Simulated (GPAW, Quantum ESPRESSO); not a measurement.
Consider AlWO4 (Cmmm).

```cif
data_structure
_symmetry_space_group_name_H-M 'P 1'
_symmetry_Int_Tables_number 1
_cell_length_a 4.5928
_cell_length_b 4.5928
_cell_length_c 2.8222
_cell_angle_alpha 90.000
_cell_angle_beta 90.000
_cell_angle_gamma 92.646
_cell_volume 59.47
loop_
_atom_site_label
_atom_site_type_symbol
_atom_site_fract_x
_atom_site_fract_y
_atom_site_fract_z
_atom_site_occupancy
W1 W 0.00000 0.00000 0.50000 1
Al2 Al 0.50000 0.50000 0.00000 1
O3 O 0.21529 0.78471 0.00000 1
O4 O 0.78471 0.21529 0.00000 1
O5 O 0.69830 0.69830 0.50000 1
O6 O 0.30170 0.30170 0.50000 1
```

Absorber: atom 3, with 1 Al at 1.89 Å and 2 W at 2.01 Å (distorted trigonal planar, site symmetry m2m). Method: Quantum ESPRESSO XSpectra, LDA, excited-electron core hole (neutral cell), 12-atom cell with 5.4 Å between holes, 7×7×7 k points, dipole transitions, Lorentzian half width 0.3 eV up to 4 eV, rising linearly to 2.5 eV at 25 eV, without spin-orbit coupling.

**Question.** Where do the maxima of the O K edge fall?

Main maxima up to 24 eV above the zero (height): 0.3 eV (0.91), 1.3 eV (0.70), 2.1 eV (0.53), 4.3 eV (2.35), 9.0 eV (1.76) and 10.8 eV (1.74). A K edge sees empty p states; the first features are O p mixed into the empty d states of the W neighbours, and the broad ones above probably into the cations' higher empty bands. The total-energy difference is 534.59 eV. One term is added: -8.83 eV, since the hole is spin-paired here and a spin-polarised one costs that much less in the free atom (computed apart). The photon energy is then 525.76 eV. The functional leaves an error in such absolute values: in the free atom LDA prices this hole 4.1 eV below PBE (computed apart), and PBE is itself good to a few eV.

The O K spectrum (energy from the energy zero of the input (xe0, at the border of filled and empty states); intensity scaled to a mean of 1 over the first 20 eV; the points at xe0, where the cut of filled states can leave a spike, are interpolated; polarised curves are means over the symmetry-equivalent atoms):

```tsv
E (eV)	isotropic	ε ∥ x	ε ∥ y	ε ∥ z
-2.0	0.05	0.06	0.04	0.04
-1.5	0.06	0.09	0.05	0.05
-1.0	0.10	0.15	0.06	0.07
-0.5	0.20	0.37	0.10	0.12
0.0	0.65	1.32	0.28	0.34
0.5	0.85	1.51	0.47	0.58
1.0	0.62	0.93	0.39	0.53
1.5	0.63	0.80	0.43	0.66
2.0	0.49	0.41	0.29	0.78
2.5	0.45	0.17	0.27	0.92
3.0	0.35	0.11	0.37	0.58
3.5	0.64	0.12	0.92	0.89
4.0	1.87	0.18	2.52	2.91
4.5	1.88	0.19	1.76	3.68
5.0	1.12	0.19	1.62	1.57
5.5	1.02	0.27	1.56	1.23
6.0	1.04	0.43	1.58	1.12
6.5	1.13	0.72	1.72	0.95
7.0	1.25	1.10	1.80	0.84
7.5	1.33	1.28	1.86	0.85
8.0	1.45	1.28	2.12	0.95
8.5	1.65	1.26	2.52	1.18
9.0	1.76	1.28	2.52	1.47
9.5	1.69	1.34	2.10	1.63
10.0	1.65	1.46	1.83	1.67
10.5	1.71	1.58	1.83	1.72
11.0	1.72	1.55	1.89	1.73
11.5	1.57	1.36	1.78	1.56
12.0	1.31	1.10	1.53	1.31
12.5	1.09	0.89	1.25	1.14
13.0	0.94	0.76	1.00	1.04
13.5	0.83	0.70	0.81	0.99
14.0	0.76	0.68	0.67	0.92
14.5	0.70	0.67	0.59	0.83
15.0	0.64	0.66	0.54	0.74
15.5	0.60	0.63	0.51	0.67
16.0	0.57	0.60	0.50	0.62
16.5	0.56	0.58	0.50	0.58
17.0	0.55	0.59	0.52	0.55
17.5	0.56	0.61	0.53	0.53
18.0	0.57	0.64	0.55	0.51
18.5	0.58	0.67	0.56	0.49
19.0	0.58	0.70	0.56	0.48
19.5	0.58	0.72	0.55	0.48
20.0	0.58	0.73	0.53	0.47
20.5	0.57	0.74	0.52	0.46
21.0	0.57	0.74	0.51	0.46
21.5	0.56	0.72	0.52	0.45
22.0	0.56	0.70	0.53	0.44
22.5	0.55	0.67	0.55	0.44
23.0	0.55	0.63	0.57	0.43
23.5	0.54	0.60	0.60	0.43
24.0	0.55	0.57	0.63	0.44
24.5	0.55	0.55	0.66	0.44
25.0	0.56	0.54	0.69	0.45
25.5	0.57	0.53	0.71	0.46
26.0	0.58	0.53	0.73	0.48
26.5	0.59	0.54	0.74	0.49
27.0	0.61	0.56	0.75	0.52
27.5	0.63	0.58	0.76	0.55
28.0	0.65	0.60	0.77	0.59
28.5	0.68	0.63	0.78	0.64
29.0	0.72	0.66	0.80	0.69
29.5	0.75	0.68	0.83	0.76
30.0	0.79	0.71	0.85	0.82
30.5	0.83	0.73	0.86	0.88
31.0	0.85	0.74	0.87	0.94
31.5	0.87	0.76	0.85	0.98
32.0	0.87	0.77	0.83	1.01
```

The primitive cell holds an odd number of electrons, so a spin-paired run has to come out metallic; that is right for a metal, but some such compounds are magnetic or distorted insulators. The crystal has 2 inequivalent O sites and not all are shown here, while a measurement adds them all. The holes are only 5.4 Å apart, so the shape is probably not converged with cell size; no larger cell was run here. Lifetime broadening is put in by hand, and intensities beyond about 20 eV depend on it and on the partial waves; weight that the partial waves miss at high energy is lost. The structure is a computed Materials Project entry and may be a hypothetical form.

Wall times of the underlying runs (LDA, AlWO4, cutoff 50 Ry), on shared hosts:

| program | run | atoms | k-mesh | core hole | hardware | wall time |
| --- | --- | --- | --- | --- | --- | --- |
| Quantum ESPRESSO's pw.x | SCF | 6 | 6×6×9 | – | 4 MPI ranks of Arm Neoverse V1 | 25 s |
| Quantum ESPRESSO's pw.x | SCF | 12 | 6×6×6 | XCH | 4 MPI ranks of Arm Neoverse V1 | 1.7 min |
| Quantum ESPRESSO's xspectra.x | a stored spectrum broadened anew | 12 | 7×7×7 | XCH | 1 thread of Arm Neoverse V1 | 13 s |

Each time is that of one step. Some steps read the files of earlier runs, which need not all be listed here.

[Banner, clock and machine lines of the logs are left out without a mark of their own.]

[Logs are printed without paths, hosts, clocks, repeated set-up lines and the standing remarks that a program may print on its own settings, such as how far it seeks lower states.]

[Hosts, paths, dates, database ids (printed as entryN), source tags and the programs' standing remarks are cut or masked in the printed files.]

[Lists of maxima count a maximum above −3 eV only where it reaches 4 % of the highest in the window and stands out from its surroundings by 2 % of it (1.5 % where it reaches 55 %); shoulders and weaker maxima are passed over, and of the rest the first, up to two pre-edge ones and the few strongest are named.]

[This study's Quantum ESPRESSO runs used version 7.5.]
